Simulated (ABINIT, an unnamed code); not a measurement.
## Ba2SrWO6 (R-3): one start, several treatments of the self-energy

Wanted: the gap of Ba2SrWO6 (R-3) under several approximations, with cost.

Program: ABINIT 10.8.3. Level of theory: PBEsol and many-body steps on it, plane waves. Results are calculated unless marked as measured.

### Step 1. Set-up

The structure is trigonal, space group R-3 (No. 148). Conventional cell: a = 6.218 Å, b = 6.218 Å, c = 14.905 Å, α = 90.00°, β = 90.00°, γ = 120.00°. Ba has 12 O at 2.75 to 3.50 Å nearest. Nearest to Sr lie 6 O at 2.46 Å. Nearest to W lie 6 O at 1.97 Å. Nearest to O lie 1 W at 1.97 Å and 1 Sr at 2.46 Å and 4 Ba at 2.75 to 3.50 Å. Farther neighbours and most contacts between anions are not listed.

The cell and positions are those that the Materials Project relaxed with its own functionals (PBE, PBE+U or r2SCAN), kept fixed. Spin-orbit coupling is left out unless a step names it.

### Step 2. Empty states on the mesh, 2×2×2 mesh, 468 bands

This step: ABINIT 10.8.3; DFT, PBEsol, plane waves, norm-conserving pseudopotentials.

The sums over transitions need many empty states on a uniform mesh; this step solves for them.

The input, run.abi:

```
acell 3*1.0 Angstrom
rprim 
  3.108866162398 1.794904715713 4.968253647208
  -3.108866162398 1.794904715713 4.968253647208
  0.000000000000 -3.589809431492 4.968253647184
ntypat 4
znucl 56 38 74 8
natom 10
typat 1 1 2 3 4 4 4 4 4 4
xred 
  0.746828000000 0.746828000000 0.746828000000
  0.253172000000 0.253172000000 0.253172000000
  0.000000000000 0.000000000000 0.000000000000
  0.500000000000 0.500000000000 0.500000000000
  0.782256000000 0.285898000000 0.660721000000
  0.714102000000 0.339279000000 0.217744000000
  0.285898000000 0.660721000000 0.782256000000
  0.660721000000 0.782256000000 0.285898000000
  0.339279000000 0.217744000000 0.714102000000
  0.217744000000 0.714102000000 0.339279000000
pp_dirpath "pseudos"
pseudos "Ba.upf, Sr.upf, W.upf, O.upf"
ecut 36
ngkpt 2 2 2
nshiftk 1
shiftk 0 0 0
kptopt 1
chksymbreak 0
iscf -2
irdden 1
istwfk *1
nband 468
nbdbuf 42
tolwfr 1e-09
nstep 60
prtvol 0
indata_prefix "in"
outdata_prefix "out"
tmpdata_prefix "tmp"
```

Launch:

```
$ OMP_NUM_THREADS=2 mpirun -n 4 abinit run.abi > log
```

Numbers of over 12 decimals in the logs are rounded to 6 here.

The program printed:

```text
.Version 10.8.3 of ABINIT. v10.8.2 released Aug 2026.

 Symmetries : space group R-3 (#148); Bravais hR (rhombohedral)
[... echo of the input left out ...]
== DATASET  1 ==================================================================
-   mpi_nproc: 4, omp_nthreads: 2 (-1 if OMP is not activated)

--- !DatasetInfo
iteration_state: {dtset: 1, }
dimensions: {natom: 10, nkpt: 4, mband: 468, nsppol: 1, nspinor: 1, nspden: 1, mpw: 11612, }
cutoff_energies: {ecut:  36.0, pawecutdg:  -1.0, }
[...]
3.75161    3.75403    3.75403    3.78606    3.79340    3.79342    3.79945    3.80389
   3.80390    3.81733    3.82107    3.82225    3.82247    3.83704    3.83734    3.86440
   3.86609    3.86755    3.87683    3.88272
 prteigrs : prtvol=0 or 1, do not print more k-points.

== END DATASET(S) ==============================================================
================================================================================

 -outvars: echo values of variables after computation  --------
            nband         468
             nkpt           4
          spgroup         148
 [... the other variables as echoed above ...]

 Calculation completed.
```

It took 4.4 min on 4 MPI ranks of AMD EPYC 9R45, shared host; peak memory 0.83 GiB.

This step gave:

- gap: 2.840 eV
- k of the valence top: 0.5, 0.5, 0
- k of the conduction bottom: 0.5, 0.5, 0
- least direct gap: 2.840 eV
- k points computed: 4
- lowest point of the top converged band, above the valence top: 93.1786 eV

On this mesh the gap is 2.840 eV.

The density comes from a self-consistent run that is not shown.

### Step 3. Screening, 2×2×2 mesh, 197 bands, screening to 141.5 eV

The RPA dielectric matrix is built and inverted for each q.

This step: RPA screening on PBEsol, plane waves, norm-conserving pseudopotentials.

run.abi: that of step 2 with these lines changed.

```diff
@@ -28,10 +28,11 @@
 chksymbreak 0
-iscf -2
-irdden 1
 istwfk *1
-nband 468
-nbdbuf 42
-tolwfr 1e-09
-nstep 60
-prtvol 0
+occopt 1
+irdwfk 1
+optdriver 3
+nband 197
+ecuteps 5.2
+inclvkb 2
+awtr 1
+symchi 1
 indata_prefix "in"
```

Launch:

```
$ OMP_NUM_THREADS=1 mpirun -n 8 abinit run.abi > log
```

The program printed:

```text
.Version 10.8.3 of ABINIT. v10.8.2 released Aug 2026.

 Symmetries : space group R-3 (#148); Bravais hR (rhombohedral)
[... echo of the input left out ...]
== DATASET  1 ==================================================================
-   mpi_nproc: 8, omp_nthreads: 1 (-1 if OMP is not activated)

--- !DatasetInfo
iteration_state: {dtset: 1, }
dimensions: {natom: 10, nkpt: 4, mband: 197, nsppol: 1, nspinor: 1, nspden: 1, mpw: 11612, }
cutoff_energies: {ecut:  36.0, pawecutdg:  -1.0, }
electrons: {nelect:   8.00000000E+01, charge:   0.00000000E+00, occopt:   1.00000000E+00, tsmear:   1.00000000E-02, }

 SCREENING: Calculation of the susceptibility and dielectric matrices

 Based on a program developped by R.W. Godby, V. Olevano, G. Onida, and L. Reining.
 Incorporated in ABINIT by V. Olevano, G.-M. Rignanese, and M. Torrent.
.Using double precision arithmetic ; gwpc =  8

[... cell and pseudopotentials left out ...]
--------------------------------------------------------------------------------

 ==== K-mesh for the wavefunctions ====
 Number of points in the irreducible wedge :     4
[... list of points left out ...]
 Together with  6 symmetry operations and time-reversal symmetry
 yields     8 points in the full Brillouin Zone.

 ==== Q-mesh for the screening function ====
 Number of points in the irreducible wedge :     4
[... list of points left out ...]
 Together with  6 symmetry operations and time-reversal symmetry
 yields     8 points in the full Brillouin Zone.

 setmesh: FFT mesh size selected  =    45x   45x   45
          total number of points  =        91125

 vcoul_init : cutoff-mode = AUXILIARY_FUNCTION
 q-points for optical limit:   1
     1)      0.000010    0.000020    0.000030

- screening: taking advantage of time-reversal symmetry
- Maximum band index for partially occupied states nbvw = 40
- Remaining bands to be divided among processors   nbcw = 157
- Number of bands treated by each node ~19

 Number of electrons calculated from density =   80.0000; Expected =   80.0000
 average of density, n =  0.071268
 r_s =    1.4963
 omega_plasma =   25.7515 [eV]

 calculating chi0 at frequencies [eV] :
  1    0.000000E+00    0.000000E+00
  2    0.000000E+00    2.575153E+01

--------------------------------------------------------------------------------
  q-point number  1        q = ( 0.000000, 0.000000, 0.000000) [r.l.u.]
--------------------------------------------------------------------------------
[... chi0 elements left out ...]
 For q-point:  0.000010 0.000020 0.000030
  dielectric constant =   4.5312
  dielectric constant without local fields =   5.4029

  Average fulfillment of the sum rule on Im[epsilon] for q-point    1 :     62.99  [%]
[... wings left out ...]
  q-point number  2        q = ( 0.500000, 0.000000, 0.000000) [r.l.u.]
--------------------------------------------------------------------------------
[... chi0 elements left out ...]
  Average fulfillment of the sum rule on Im[epsilon] for q-point    2 :     68.92  [%]

 [... 2 further q-points ...]
```

Run time: 37 s. Hardware: 8 MPI ranks; peak memory 5.4 GiB; 4.9 min of CPU time.

This step gave:

| Property | Result |
| --- | --- |
| ε∞ with local fields, on this mesh, along the program's q direction | 4.531 |
| the same without local fields | 5.403 |
| plasma frequency | 25.75 eV |
| plane waves in the screening matrix | 621 |

Local fields lower ε∞ by 16 %. On a Γ-centred mesh this coarse the value itself is usually too large, while a short band sum pulls it down.

### Step 4. G0W0, Godby-Needs plasmon pole

The self-energy is evaluated for the states that the input lists, and the levels follow from it, in one-shot runs by the linearised quasiparticle equation.

This step: G0W0 on PBEsol, plane waves, norm-conserving pseudopotentials.

run.abi: that of step 3 with these lines changed.

```diff
@@ -31,8 +31,17 @@
 irdwfk 1
-optdriver 3
+optdriver 4
 nband 197
+gwcalctyp 0
+ecutsigx 36
+symsigma 1
+nkptgw 2
+kptgw 
+  0.5000000000 0.5000000000 0.0000000000
+  0.0000000000 0.0000000000 0.0000000000
+bdgw 
+  39 42
+  38 43
 ecuteps 5.2
-inclvkb 2
-awtr 1
-symchi 1
+irdscr 1
+ppmodel 1
 indata_prefix "in"
```

The program printed:

```text
.Version 10.8.3 of ABINIT. v10.8.2 released Aug 2026.

 Symmetries : space group R-3 (#148); Bravais hR (rhombohedral)
[... echo of the input left out ...]
== DATASET  1 ==================================================================
-   mpi_nproc: 8, omp_nthreads: 1 (-1 if OMP is not activated)

--- !DatasetInfo
iteration_state: {dtset: 1, }
dimensions: {natom: 10, nkpt: 4, mband: 197, nsppol: 1, nspinor: 1, nspden: 1, mpw: 11612, }
cutoff_energies: {ecut:  36.0, pawecutdg:  -1.0, }
electrons: {nelect:   8.00000000E+01, charge:   0.00000000E+00, occopt:   1.00000000E+00, tsmear:   1.00000000E-02, }

 SIGMA: Calculation of the GW corrections

 Based on a program developped by R.W. Godby, V. Olevano, G. Onida, and L. Reining.
 Incorporated in ABINIT by V. Olevano, G.-M. Rignanese, and M. Torrent.
.Using double precision arithmetic ; gwpc =  8

[... cell and pseudopotentials left out ...]
--------------------------------------------------------------------------------

 ==== K-mesh for the wavefunctions ====
 Number of points in the irreducible wedge :     4
[... list of points left out ...]
 Together with  6 symmetry operations and time-reversal symmetry
 yields     8 points in the full Brillouin Zone.

 ==== Q-mesh for screening function ====
 Number of points in the irreducible wedge :     4
[... list of points left out ...]
 Together with  6 symmetry operations and time-reversal symmetry
 yields     8 points in the full Brillouin Zone.

 vcoul_init : cutoff-mode = AUXILIARY_FUNCTION
 q-points for optical limit:   1
     1)      0.000010    0.000020    0.000030
 setmesh: FFT mesh size selected  =    64x   64x   64
          total number of points  =       262144

 Number of electrons calculated from density =   80.0000; Expected =   80.0000
 average of density, n =  0.071268
 r_s =    1.4963
 omega_plasma =   25.7515 [eV]

 === KS Band Gaps ===
  >>>> For spin  1
   Minimum direct gap =   2.8401 [eV], located at k-point      :   0.5000  0.5000  0.0000
   Fundamental gap    =   2.8401 [eV], Top of valence bands at :   0.5000  0.5000  0.0000
                                       Bottom of conduction at :   0.5000  0.5000  0.0000
 SIGMA fundamental parameters:
 PLASMON POLE MODEL  1
 number of plane-waves for SigmaX                11581
 number of plane-waves for SigmaC and W            621
 number of plane-waves for wavefunctions         11581
 number of bands                                   197
 number of independent spin polarizations            1
 number of spinorial components                      1
 number of k-points in IBZ                           4
 number of q-points in IBZ                           4
 number of symmetry operations                       6
 number of k-points in BZ                            8
 number of q-points in BZ                            8
 number of frequencies for dSigma/dE                 9
 frequency step for dSigma/dE [eV]                0.25
 number of omega for Sigma on real axis              0
 max omega for Sigma on real axis  [eV]           0.00
 zcut for avoiding poles [eV]                     0.10

 EPSILON^-1 parameters (SCR file):
 dimension of the eps^-1 matrix on file            621
 dimension of the eps^-1 matrix used               621
 number of plane-waves for wavefunctions         11581
 number of bands                                   197
 number of q-points in IBZ                           4
 number of frequencies                               2
 number of real frequencies                          1
 number of imag frequencies                          1

 matrix elements of self-energy operator (all in [eV])

 Perturbative Calculation

--- !SelfEnergy_ee
iteration_state: {dtset: 1, }
kpoint     : [   0.500,    0.500,    0.000, ]
spin       : 1
KS_gap     :    2.840
QP_gap     :    4.500
Delta_QP_KS:    1.660
data: !SigmaeeData |
     Band     E0 <VxcDFT>   SigX SigC(E0)      Z dSigC/dE  Sig(E)    E-E0       E
       39   4.911 -19.480 -24.188   4.665   0.778  -0.286 -19.513  -0.033   4.878
       40   5.291 -19.062 -23.685   4.670   0.770  -0.299 -19.026   0.036   5.327
       41   8.131 -15.245  -9.765  -3.414   0.821  -0.218 -13.549   1.696   9.827
       42   9.023 -17.856 -12.278  -3.158   0.802  -0.247 -15.915   1.941  10.964

--- !SelfEnergy_ee
iteration_state: {dtset: 1, }
kpoint     : [   0.000,    0.000,    0.000, ]
spin       : 1
KS_gap     :    3.329
QP_gap     :    5.037
Delta_QP_KS:    1.709
data: !SigmaeeData |
     Band     E0 <VxcDFT>   SigX SigC(E0)      Z dSigC/dE  Sig(E)    E-E0       E
       38   5.089 -18.559 -23.170   4.607   0.771  -0.298 -18.562  -0.003   5.086
       39   5.089 -18.559 -23.170   4.607   0.771  -0.298 -18.562  -0.003   5.086
       40   5.121 -18.869 -23.578   4.731   0.769  -0.301 -18.852   0.017   5.138
       41   8.449 -16.074 -10.878  -3.074   0.813  -0.229 -14.348   1.726  10.175
       42   8.495 -16.216 -10.905  -3.142   0.814  -0.229 -14.451   1.765  10.260
       43   8.495 -16.216 -10.905  -3.142   0.814  -0.229 -14.451   1.765  10.260

== END DATASET(S) ==============================================================
================================================================================

 -outvars: echo values of variables after computation  --------
           etotal      0.0000000000E+00
            nband         197
             nkpt           4
          spgroup         148
 [... the other variables as echoed above ...]

 Calculation completed.
```

Wall time 18 s (8 MPI ranks); peak memory 3 GiB; 2.4 min of CPU time.

This step gave:

| Item | Value |
| --- | --- |
| G0W0 gap on the points computed | 4.5 eV |
| starting gap on the mesh | 2.840 eV |
| k of the valence top | 0.5, 0.5, 0 |
| k of the conduction bottom | 0.5, 0.5, 0 |
| Z at the valence top | 0.77 |
| Z at the conduction bottom | 0.821 |
| least direct G0W0 gap on the computed points | 4.5 eV |

The gap on the mesh goes from 2.84 eV to 4.50 eV, a correction of +1.66 eV.

### Step 5. G0W0, von der Linden-Horsch plasmon pole

run.abi: that of step 4 with these lines changed.

```diff
@@ -45,3 +45,3 @@
 irdscr 1
-ppmodel 1
+ppmodel 3
 indata_prefix "in"
```

The program printed:

```text
.Version 10.8.3 of ABINIT. v10.8.2 released Aug 2026.

 Symmetries : space group R-3 (#148); Bravais hR (rhombohedral)
[... echo of the input left out ...]
== DATASET  1 ==================================================================
-   mpi_nproc: 8, omp_nthreads: 1 (-1 if OMP is not activated)

--- !DatasetInfo
iteration_state: {dtset: 1, }
dimensions: {natom: 10, nkpt: 4, mband: 197, nsppol: 1, nspinor: 1, nspden: 1, mpw: 11612, }
cutoff_energies: {ecut:  36.0, pawecutdg:  -1.0, }
electrons: {nelect:   8.00000000E+01, charge:   0.00000000E+00, occopt:   1.00000000E+00, tsmear:   1.00000000E-02, }

 SIGMA: Calculation of the GW corrections

 Based on a program developped by R.W. Godby, V. Olevano, G. Onida, and L. Reining.
 Incorporated in ABINIT by V. Olevano, G.-M. Rignanese, and M. Torrent.
.Using double precision arithmetic ; gwpc =  8

[... cell and pseudopotentials left out ...]
--------------------------------------------------------------------------------

 ==== K-mesh for the wavefunctions ====
 Number of points in the irreducible wedge :     4
[... list of points left out ...]
 Together with  6 symmetry operations and time-reversal symmetry
 yields     8 points in the full Brillouin Zone.

 ==== Q-mesh for screening function ====
 Number of points in the irreducible wedge :     4
[... list of points left out ...]
 Together with  6 symmetry operations and time-reversal symmetry
 yields     8 points in the full Brillouin Zone.

 vcoul_init : cutoff-mode = AUXILIARY_FUNCTION
 q-points for optical limit:   1
     1)      0.000010    0.000020    0.000030
 setmesh: FFT mesh size selected  =    64x   64x   64
          total number of points  =       262144

 Number of electrons calculated from density =   80.0000; Expected =   80.0000
[...]
number of omega for Sigma on real axis              0
 max omega for Sigma on real axis  [eV]           0.00
 zcut for avoiding poles [eV]                     0.10

 EPSILON^-1 parameters (SCR file):
 dimension of the eps^-1 matrix on file            621
 dimension of the eps^-1 matrix used               621
 number of plane-waves for wavefunctions         11581
 number of bands                                   197
 number of q-points in IBZ                           4
 number of frequencies                               2
 number of real frequencies                          1
 number of imag frequencies                          1

 matrix elements of self-energy operator (all in [eV])

 Perturbative Calculation

--- !SelfEnergy_ee
iteration_state: {dtset: 1, }
kpoint     : [   0.500,    0.500,    0.000, ]
spin       : 1
KS_gap     :    2.840
QP_gap     :    4.601
Delta_QP_KS:    1.761
data: !SigmaeeData |
     Band     E0 <VxcDFT>   SigX SigC(E0)      Z dSigC/dE  Sig(E)    E-E0       E
       39   4.911 -19.480 -24.188   4.546   0.849  -0.177 -19.618  -0.137   4.774
       40   5.291 -19.062 -23.685   4.542   0.845  -0.183 -19.131  -0.069   5.222
       41   8.131 -15.245  -9.765  -3.561   0.881  -0.135 -13.554   1.692   9.823
[...]
--- !SelfEnergy_ee
iteration_state: {dtset: 1, }
kpoint     : [   0.000,    0.000,    0.000, ]
spin       : 1
KS_gap     :    3.329
QP_gap     :    5.199
Delta_QP_KS:    1.870
data: !SigmaeeData |
     Band     E0 <VxcDFT>   SigX SigC(E0)      Z dSigC/dE  Sig(E)    E-E0       E
[...]
42   8.495 -16.216 -10.905  -3.246   0.876  -0.142 -14.407   1.809  10.304
       43   8.495 -16.216 -10.905  -3.246   0.876  -0.142 -14.407   1.809  10.304

== END DATASET(S) ==============================================================
================================================================================

 -outvars: echo values of variables after computation  --------
           etotal      0.0000000000E+00
            nband         197
             nkpt           4
          spgroup         148
 [... the other variables as echoed above ...]

 Calculation completed.
```

The job ended after 9.7 s (8 MPI ranks; peak memory 2.7 GiB; 76 s of CPU time).

Numbers from this step:

```yaml
g0w0_gap_on_the_points_computed: 4.601 eV
starting_gap_on_the_mesh: 2.840 eV
k_of_the_valence_top: 0.5, 0.5, 0
k_of_the_conduction_bottom: 0.5, 0.5, 0
z_at_the_valence_top: 0.845
z_at_the_conduction_bottom: 0.881
least_direct_g0w0_gap_on_the_computed_points: 4.601 eV
```

Against G0W0 in ABINIT (2×2×2 mesh, 197 bands, screening to 141.5 eV, Godby-Needs plasmon pole), the gap moves by +0.101 eV.

### Step 6. G0W0, Hybertsen-Louie plasmon pole

run.abi: that of step 5 with these lines changed.

```diff
@@ -45,3 +45,3 @@
 irdscr 1
-ppmodel 3
+ppmodel 2
 indata_prefix "in"
```

The program printed:

```text
.Version 10.8.3 of ABINIT. v10.8.2 released Aug 2026.

 Symmetries : space group R-3 (#148); Bravais hR (rhombohedral)
[... echo of the input left out ...]
== DATASET  1 ==================================================================
-   mpi_nproc: 8, omp_nthreads: 1 (-1 if OMP is not activated)

--- !DatasetInfo
iteration_state: {dtset: 1, }
dimensions: {natom: 10, nkpt: 4, mband: 197, nsppol: 1, nspinor: 1, nspden: 1, mpw: 11612, }
cutoff_energies: {ecut:  36.0, pawecutdg:  -1.0, }
[...]
Band     E0 <VxcDFT>   SigX SigC(E0)      Z dSigC/dE  Sig(E)    E-E0       E
[...]
42   8.495 -16.216 -10.905  -3.184   0.867  -0.153 -14.371   1.845  10.339
       43   8.495 -16.216 -10.905  -3.184   0.867  -0.153 -14.371   1.845  10.339

== END DATASET(S) ==============================================================
================================================================================

 -outvars: echo values of variables after computation  --------
           etotal      0.0000000000E+00
            nband         197
             nkpt           4
          spgroup         148
 [... the other variables as echoed above ...]

 Calculation completed.
```

Run time: 18 s. Hardware: 8 MPI ranks; peak memory 2.9 GiB.

This step gave:

```yaml
g0w0_gap_on_the_points_computed: 4.985 eV
starting_gap_on_the_mesh: 2.840 eV
k_of_the_valence_top: 0.5, 0.5, 0
k_of_the_conduction_bottom: 0.5, 0.5, 0
least_direct_g0w0_gap_on_the_computed_points: 4.985 eV
```

Against G0W0 in ABINIT (2×2×2 mesh, 197 bands, screening to 141.5 eV, Godby-Needs plasmon pole), the gap moves by +0.485 eV.

(Continued in part 2 of 2.)

[Paths, hosts, dates, memory and timing lines, banners, echoed tables and standing remarks are left out of the program output.]

[Logs are printed without paths, hosts, clocks, repeated set-up lines and the standing remarks that a program may print on its own settings, such as how far it seeks lower states.]

[Runs of the session that timed out or met a known fault of the program may be left out.]

[Hosts, paths, dates, database ids (printed as entryN), source tags and the programs' standing remarks are cut or masked in the printed files.]

[G0W0 gaps are taken among the corrected bands and points alone; a level outside them can change the order at an edge.]

[Where the unnamed code stands beside ABINIT at settings called matched, ABINIT's density can come from a denser mesh and the files from another edition; pairs whose starting gaps differed by over 0.03 eV were left out, so agreement reads better than it is.]
